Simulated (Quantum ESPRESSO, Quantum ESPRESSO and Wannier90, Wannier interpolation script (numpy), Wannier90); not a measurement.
## Spin Hall response of Y

How well does Y turn a charge current into a spin current?

Method: PBE, plane waves, spinors with spin–orbit coupling; Wannier interpolation, in Quantum ESPRESSO and Wannier90.

### Step 1. Set-up

The structure is hexagonal, space group P6_3/mmc (No. 194). The conventional cell has a = 3.647 Å, b = 3.647 Å, c = 5.731 Å, α = 90.00°, β = 90.00°, γ = 120.00°. Nearest to Y lie 12 Y at 3.56 to 3.65 Å.

The cell is taken from the Crystallography Open Database. 

### Step 2. SCF on spinors

Without spin–orbit coupling the spin Hall conductivity of a non-magnetic crystal vanishes, so the run uses two-component states. It also sets the energy scale for the windows of the Wannier step.

Contents of scf.in:

```
&control
  calculation = 'scf', prefix = 'w', outdir = './tmp', pseudo_dir = './pseudo'
/
&system
  ibrav = 0, nat = 2, ntyp = 1
  ecutwfc = 61
  occupations = 'smearing', smearing = 'fd', degauss = 0.003675
  nbnd = 55
  noncolin = .true., lspinorb = .true.
/
&electrons
  conv_thr = 1e-09, mixing_beta = 0.4, mixing_mode = 'plain', electron_maxstep = 100
/
CELL_PARAMETERS angstrom
 3.64740000 0.00000000 0.00000000
 -1.82370000 3.15874106 0.00000000
 0.00000000 0.00000000 5.73060000
ATOMIC_SPECIES
 Y 1.0 Y.upf
ATOMIC_POSITIONS crystal
 Y 0.33333333 0.66666667 0.25000000
 Y 0.66666667 0.33333333 0.75000000
K_POINTS automatic
 7 7 4 0 0 0
```

Run with:

```
OMP_NUM_THREADS=1 mpirun -n 4 pw.x -nk 4 -in scf.in > scf.out
```

Log:

```text
[excerpt: banner, timings and solver notes left out]
Program PWSCF v.7.5 starts
     bravais-lattice index     =            0
     lattice parameter (alat)  =       6.8926  a.u.
     unit-cell volume          =     445.5476 (a.u.)^3
     number of atoms/cell      =            2
     number of atomic types    =            1
     number of electrons       =        22.00
     number of Kohn-Sham states=           55
     kinetic-energy cutoff     =      61.0000  Ry
     charge density cutoff     =     244.0000  Ry
     scf convergence threshold =      1.0E-09
     mixing beta               =       0.4000
     number of iterations used =            8  plain     mixing
     Exchange-correlation= PBE
                           (   1   4   3   4   0   0   0)
     Non magnetic calculation with spin-orbit
     celldm(1)=   6.892587  celldm(2)=   0.000000  celldm(3)=   0.000000
     celldm(4)=   0.000000  celldm(5)=   0.000000  celldm(6)=   0.000000
     crystal axes: (cart. coord. in units of alat)
               a(1) = (   1.000000   0.000000   0.000000 )
               a(2) = (  -0.500000   0.866025   0.000000 )
               a(3) = (   0.000000   0.000000   1.571147 )
     reciprocal axes: (cart. coord. in units 2 pi/alat)
               b(1) = (  1.000000  0.577350 -0.000000 )
               b(2) = (  0.000000  1.154701  0.000000 )
               b(3) = (  0.000000 -0.000000  0.636478 )
     PseudoPot. # 1 for Y  read from file:
     ./pseudo/Y.upf
     Pseudo is Norm-conserving + core correction, Zval = 11.0
     Generated using ONCVPSP code by D. R. Hamann
     atomic species   valence    mass     pseudopotential
     Y                11.00     1.00000     Y ( 1.00)
     24 Sym. Ops., with inversion, found (12 have fractional translation)
   Cartesian axes
     site n.     atom                  positions (alat units)
         1        Y      tau(   1) = (  -0.0000000   0.5773503   0.3927866  )
         2        Y      tau(   2) = (   0.5000000   0.2886751   1.1783599  )
     number of k points=    24  Fermi-Dirac smearing, width (Ry)=  0.0037
                       cart. coord. in units 2pi/alat
        k(    1) = (   0.0000000   0.0000000   0.0000000), wk =   0.0051020
        k(    2) = (   0.0000000   0.0000000   0.1591195), wk =   0.0102041
        k(    3) = (   0.0000000   0.0000000  -0.3182389), wk =   0.0051020
        k(    4) = (   0.0000000   0.1649572   0.0000000), wk =   0.0306122
        k(    5) = (   0.0000000   0.1649572   0.1591195), wk =   0.0612245
        k(    6) = (   0.0000000   0.1649572  -0.3182389), wk =   0.0306122
        k(    7) = (   0.0000000   0.3299144   0.0000000), wk =   0.0306122
[... cut ...]
   -12.7968 -12.7968 -12.7822 -12.7822 -12.7295 -12.7295 -12.6351 -12.6351
     8.3605   8.3605   8.7897   8.7897   8.9937   8.9937   9.0333   9.0333
    10.4815  10.4815  10.7219  10.7219  11.6073  11.6073  13.7050  13.7050
    14.1960  14.1960  14.5207  14.5207  15.0205  15.0205  15.1423  15.1423
    15.7651  15.7651  17.8738  17.8738  19.3002  19.3002  19.6855  19.6855
    20.0989  20.0989  20.5082  20.5082  20.8735  20.8735  24.9523
          k = 0.2857 0.4949 0.1591 (  3571 PWs)   bands (ev):
   -33.1306 -33.1306 -33.1213 -33.1213 -14.1883 -14.1883 -14.1633 -14.1633
   -12.8568 -12.8568 -12.7724 -12.7724 -12.6959 -12.6959 -12.6054 -12.6054
     8.4452   8.4452   8.7284   8.7284   9.1061   9.1061   9.3415   9.3415
    10.2220  10.2220  10.3449  10.3449  11.6404  11.6404  13.2618  13.2618
    13.8582  13.8582  14.6187  14.6187  15.1306  15.1306  15.3516  15.3516
    16.8715  16.8715  17.3280  17.3280  18.9754  18.9754  19.0946  19.0946
    20.4684  20.4684  21.5291  21.5292  21.6262  21.6262  24.2379
          k = 0.2857 0.4949-0.3182 (  3560 PWs)   bands (ev):
   -33.1259 -33.1259 -33.1259 -33.1259 -14.1869 -14.1869 -14.1741 -14.1741
   -12.8870 -12.8870 -12.7776 -12.7776 -12.6746 -12.6746 -12.5780 -12.5780
     8.6060   8.6060   8.6345   8.6345   9.5036   9.5036   9.5163   9.5163
     9.8917   9.8917   9.9242   9.9242  12.0781  12.0781  12.1247  12.1247
    14.1578  14.1578  14.1578  14.1578  15.7669  15.7669  15.7823  15.7823
    17.3348  17.3348  17.3575  17.3575  18.4579  18.4579  18.4907  18.4907
    21.2384  21.2384  21.2581  21.2581  23.4232  23.4285  23.4357
     the Fermi energy is     9.4755 ev
!    total energy              =    -163.19079686 Ry
     estimated scf accuracy    <          5.4E-10 Ry
     smearing contrib. (-TS)   =      -0.00218673 Ry
     internal energy E=F+TS    =    -163.18861013 Ry
     The total energy is F=E-TS. E is the sum of the following terms:
     one-electron contribution =     -42.56362120 Ry
     hartree contribution      =      26.42674243 Ry
     xc contribution           =     -31.78019751 Ry
     ewald contribution        =    -115.27153384 Ry
     convergence has been achieved in   7 iterations
     XML data file, charge density, pseudopotentials, collected wavefunctions
     Called by init_run:
     Called by electrons:
     Called by c_bands:
     Called by *egterg:
     Called by h_psi:
                                        0.00s GPU  (     198 calls)
     General routines
     Parallel routines
=------------------------------------------------------------------------------=
   JOB DONE.
=------------------------------------------------------------------------------=
=------------------------------------------------------------------------------=
   JOB DONE.
=------------------------------------------------------------------------------=
```

The job ended after 26 s (4 MPI ranks of Intel Xeon Platinum 8375C at 2.90GHz (Ice Lake), shared host).

Read from the output:

| Quantity | Value |
| --- | --- |
| Fermi energy | 9.476 eV |

The run, held to time reversal, converged; its Fermi energy lies at 9.48 eV on this program's zero.

### Step 3. Reference path

A path that lies mostly off the mesh serves as the test of the interpolation.

Contents of bands.in:

```
&control
  calculation = 'bands', prefix = 'w', outdir = './tmp', pseudo_dir = './pseudo', verbosity = 'low'
/
&system
  ibrav = 0, nat = 2, ntyp = 1
  ecutwfc = 61
  occupations = 'smearing', smearing = 'fd', degauss = 0.003675
  nbnd = 55
  noncolin = .true., lspinorb = .true.
/
&electrons
  conv_thr = 1e-09, mixing_beta = 0.4, mixing_mode = 'plain', electron_maxstep = 100, diago_full_acc = .true.
/
CELL_PARAMETERS angstrom
 3.64740000 0.00000000 0.00000000
 -1.82370000 3.15874106 0.00000000
 0.00000000 0.00000000 5.73060000
ATOMIC_SPECIES
 Y 1.0 Y.upf
ATOMIC_POSITIONS crystal
 Y 0.33333333 0.66666667 0.25000000
 Y 0.66666667 0.33333333 0.75000000
K_POINTS crystal_b
6
 0.00000000 0.00000000 0.00000000 10
 0.50000000 0.00000000 0.00000000 10
 0.33333333 0.33333333 0.00000000 10
 0.00000000 0.00000000 0.00000000 10
 0.00000000 0.00000000 0.50000000 10
 0.50000000 0.00000000 0.50000000 10
```

Run with:

```
OMP_NUM_THREADS=1 mpirun -n 4 pw.x -nk 4 -in bands.in > bands.out
```

Log:

```text
[excerpt: banner, timings and solver notes left out]
[banner, memory and clock lines left out]
     bravais-lattice index     =            0
     lattice parameter (alat)  =       6.8926  a.u.
     unit-cell volume          =     445.5476 (a.u.)^3
     number of atoms/cell      =            2
     number of atomic types    =            1
     number of electrons       =        22.00
     number of Kohn-Sham states=           55
     kinetic-energy cutoff     =      61.0000  Ry
     charge density cutoff     =     244.0000  Ry
     Exchange-correlation= PBE
[...]
-33.1291 -33.1291 -33.1291 -33.1291 -14.1776 -14.1776 -14.1776 -14.1776
   -12.8359 -12.8359 -12.8359 -12.8359 -12.5890 -12.5890 -12.5890 -12.5890
     7.8362   7.8362   7.8362   7.8362   9.5309   9.5309   9.5309   9.5309
    10.8319  10.8319  10.8319  10.8319  12.2355  12.2355  12.2355  12.2355
    14.6250  14.6250  14.6250  14.6250  14.6786  14.6786  14.6786  14.6786
    16.8347  16.8347  16.8347  16.8347  20.1974  20.1974  20.1974  20.1974
    20.3516  20.3516  20.3516  20.3516  22.5906  22.5906  22.5906
     XML data file, pseudopotentials, collected wavefunctions
                                        0.00s GPU  (     522 calls)
                                        0.00s GPU  (     522 calls)
```

The job ended after 54 s (4 MPI ranks).

### Step 4. Non-self-consistent run

This interface needs every point of a uniform mesh, without symmetry, and many empty states for the outer window.

Contents of nscf.in:

```
&control
  calculation = 'nscf', prefix = 'w', outdir = './tmp', pseudo_dir = './pseudo', verbosity = 'low'
/
&system
  ibrav = 0, nat = 2, ntyp = 1
  ecutwfc = 61
  occupations = 'smearing', smearing = 'fd', degauss = 0.003675
  nbnd = 90
  noncolin = .true., lspinorb = .true.
  nosym = .true., noinv = .true.
/
&electrons
  conv_thr = 1e-09, mixing_beta = 0.4, mixing_mode = 'plain', electron_maxstep = 100, diago_full_acc = .true.
/
CELL_PARAMETERS angstrom
 3.64740000 0.00000000 0.00000000
 -1.82370000 3.15874106 0.00000000
 0.00000000 0.00000000 5.73060000
ATOMIC_SPECIES
 Y 1.0 Y.upf
ATOMIC_POSITIONS crystal
 Y 0.33333333 0.66666667 0.25000000
 Y 0.66666667 0.33333333 0.75000000
K_POINTS crystal
48
 0.0000000000 0.0000000000 0.0000000000 0.02083333
 0.0000000000 0.0000000000 0.3333333333 0.02083333
 0.0000000000 0.0000000000 0.6666666667 0.02083333
 ... (the rest of the uniform mesh)
```

Run with:

```
OMP_NUM_THREADS=1 mpirun -n 4 pw.x -nk 4 -in nscf.in > nscf.out
```

Log:

```text
[excerpt: banner, timings and solver notes left out]
[banner, memory and clock lines left out]
     bravais-lattice index     =            0
     lattice parameter (alat)  =       6.8926  a.u.
     unit-cell volume          =     445.5476 (a.u.)^3
     number of atoms/cell      =            2
     number of atomic types    =            1
     number of electrons       =        22.00
     number of Kohn-Sham states=           90
     kinetic-energy cutoff     =      61.0000  Ry
     charge density cutoff     =     244.0000  Ry
[...]
25.5922  25.5922  26.1677  26.1677  26.2911  26.2911  26.7157  26.7157
    29.4645  29.4645  29.8690  29.8690  30.1431  30.1431  30.2599  30.2599
    30.7065  30.7065  32.1545  32.1545  32.6453  32.6453  32.8082  32.8082
    33.8924  33.8924  36.4586  36.4586  36.5664  36.5664  36.8928  36.8928
    37.1181  37.1181
     the Fermi energy is     9.4151 ev
     (compare with:     9.4755 eV, computed in scf)
     XML data file, pseudopotentials, collected wavefunctions
                                        0.00s GPU  (     524 calls)
                                        0.00s GPU  (     524 calls)
```

Wall time 81 s (4 MPI ranks).

### Step 5. The interface to Wannier90

Overlaps between neighbouring points give spreads and the position operator; the spin matrices serve the spin current.

Contents of pw2wan.in:

```
&inputpp
  outdir = './tmp', prefix = 'w', seedname = 'w'
  write_mmn = .true., write_amn = .true., write_spn = .true., spn_formatted = .true.
/
```

Run with:

```
OMP_NUM_THREADS=1 mpirun -n 4 pw2wannier90.x -in pw2wan.in > pw2wannier90.out
```

Log:

```text
[excerpt: banner, timings and solver notes left out]
[banner, memory and clock lines left out]
     Reading nscf_save data
     ./tmp/w.save/
     IMPORTANT: XC functional enforced from input :
     Exchange-correlation= PBE
                           (   1   4   3   4   0   0   0)
     Any further DFT definition will be discarded
     Please, verify this is what you really want
     Reading collected, re-writing distributed wavefunctions
      Spin CASE ( non-collinear )
  Wannier mode is: standalone
  -----------------
  *** Reading nnkp
  -----------------
[...]
-0.000005    0.577353    0.392787  1  1  1    1.000000
[... cut ...]
  *** Compute  A projections
  Number of local k points =       48
  AMN calculated
  ---------------
  *** Compute  M
  ---------------
  Number of local k points =       48
  MMN calculated
  ------------------
  *** Compute  Spin
  ------------------
  Number of local k points =       48
  SPIN calculated
  *** Orbital terms are not computed
  *** SHC terms are not computed
  ----------------
  *** Write bands
  ----------------
  *** Plot info is not printed
  *** Parity info is not printed
  ------------
  *** Stop pp
  ------------
     Internal routines:
     Internal routines:
```

Wall time 23 s (4 MPI ranks).

### Step 6. Wannier90

The subspace is chosen for smoothness across the zone with the frozen states kept; with no localisation steps the functions are the projections of the trial orbitals on that subspace.

Contents of w.win:

```
num_wann = 36
num_bands = 74
exclude_bands = 1-16
dis_win_max = 36.4
dis_froz_max = 12.48
dis_num_iter = 40
dis_conv_tol = 1e-7
dis_mix_ratio = 0.8
num_iter = 0
conv_tol = 1e-6
conv_window = 4
num_print_cycles = 50
guiding_centres = true
spinors = true
spn_formatted = true
write_u_matrices = true
begin projections
f=0.333333,0.666667,0.250000:s;p;d
f=0.666667,0.333333,0.750000:s;p;d
end projections
begin unit_cell_cart
ang
 3.64740000 0.00000000 0.00000000
 -1.82370000 3.15874106 0.00000000
 0.00000000 0.00000000 5.73060000
end unit_cell_cart
begin atoms_frac
Y 0.33333333 0.66666667 0.25000000
Y 0.66666667 0.33333333 0.75000000
end atoms_frac
mp_grid = 4 4 3
begin kpoints
 0.0000000000 0.0000000000 0.0000000000
 0.0000000000 0.0000000000 0.3333333333
 0.0000000000 0.0000000000 0.6666666667
 ... (the rest of the uniform mesh)
end kpoints
```

Run with:

```
OMP_NUM_THREADS=1 mpirun -n 4 wannier90.x w > wannier90.out
```

Log:

```text
[excerpt: banners, tables of k-points and intermediate centres left out]
                                    SYSTEM
                                    ------
                              Lattice Vectors (Ang)
                    a_1     3.647400   0.000000   0.000000
                    a_2    -1.823700   3.158741   0.000000
                    a_3     0.000000   0.000000   5.730600
                   Unit Cell Volume:      66.02334  (Ang^3)
                        Reciprocal-Space Vectors (Ang^-1)
                    b_1     1.722648   0.994571  -0.000000
                    b_2     0.000000   1.989142   0.000000
                    b_3     0.000000  -0.000000   1.096427
 *----------------------------------------------------------------------------*
 |   Site       Fractional Coordinate          Cartesian Coordinate (Ang)     |
 +----------------------------------------------------------------------------+
 | y    1   0.33333   0.66667   0.25000   |   -0.00000   2.10583   1.43265    |
 | y    2   0.66667   0.33333   0.75000   |    1.82370   1.05291   4.29795    |
 *----------------------------------------------------------------------------*
                                ------------
                                K-POINT GRID
[... cut ...]
  WF centre and spread   18  (  0.000011,  2.096379,  1.432650 )     1.59926683
  WF centre and spread   19  (  1.823669,  1.052932,  4.297950 )     2.79534217
  WF centre and spread   20  (  1.823669,  1.052932,  4.297950 )     2.79534217
  WF centre and spread   21  (  1.823711,  1.052908,  4.297950 )     3.29422860
  WF centre and spread   22  (  1.823711,  1.052908,  4.297950 )     3.29422861
  WF centre and spread   23  (  1.823738,  1.028661,  4.297950 )     3.01290760
  WF centre and spread   24  (  1.823738,  1.028661,  4.297950 )     3.01290760
  WF centre and spread   25  (  1.823705,  1.079809,  4.297950 )     3.01296559
  WF centre and spread   26  (  1.823705,  1.079809,  4.297950 )     3.01296559
  WF centre and spread   27  (  1.823697,  1.052915,  4.297950 )     1.65036452
  WF centre and spread   28  (  1.823697,  1.052915,  4.297950 )     1.65036452
  WF centre and spread   29  (  1.823686,  0.989233,  4.297950 )     1.62625073
  WF centre and spread   30  (  1.823686,  0.989233,  4.297950 )     1.62625073
  WF centre and spread   31  (  1.823699,  1.118611,  4.297950 )     1.62627169
  WF centre and spread   32  (  1.823699,  1.118611,  4.297950 )     1.62627169
  WF centre and spread   33  (  1.823687,  1.043461,  4.297950 )     1.59926672
  WF centre and spread   34  (  1.823687,  1.043461,  4.297950 )     1.59926672
  WF centre and spread   35  (  1.823690,  1.062362,  4.297950 )     1.59926683
  WF centre and spread   36  (  1.823690,  1.062362,  4.297950 )     1.59926683
  Sum of centres and spreads ( 32.826600, 56.857339,103.150800 )    80.86745796
         Spreads (Ang^2)       Omega I      =    48.091598498
        ================       Omega D      =     0.042506087
                               Omega OD     =    32.733353423
    Final Spread (Ang^2)       Omega Total  =    80.867458008
 Writing checkpoint file w.chk... done
 *---------------------------------------------------------------------------*
 |                               PLOTTING                                    |
 *---------------------------------------------------------------------------*
 *===========================================================================*
 *===========================================================================*
 All done: wannier90 exiting
```

Hardware: 4 MPI ranks.

Wannier90's subspace iteration was stopped at its cap, which is common practice; the check of the interpolation is the first test of the model.

This step gave:

```
gauge-invariant spread : 48.09 Å²
diagonal spread        : 0.04251 Å²
off-diagonal spread    : 32.73 Å²
total spread           : 80.87 Å²
```

(Continued in part 2 of 2.)

[Logs and program files are shortened in this print: banners, set-up blocks, solver, clock and traceback lines can be left out without a mark of their own.]

[Logs are printed without paths, hosts, clocks, repeated set-up lines and the standing remarks that a program may print on its own settings, such as how far it seeks lower states.]

[Hosts, paths, dates, database ids (printed as entryN), source tags and the programs' standing remarks are cut or masked in the printed files.]

[Where a cell is said to come from a database of computed structures, the database is the Materials Project.]

[Lattice constants of own cells that a recipe calls measured were typed without a cited source.]
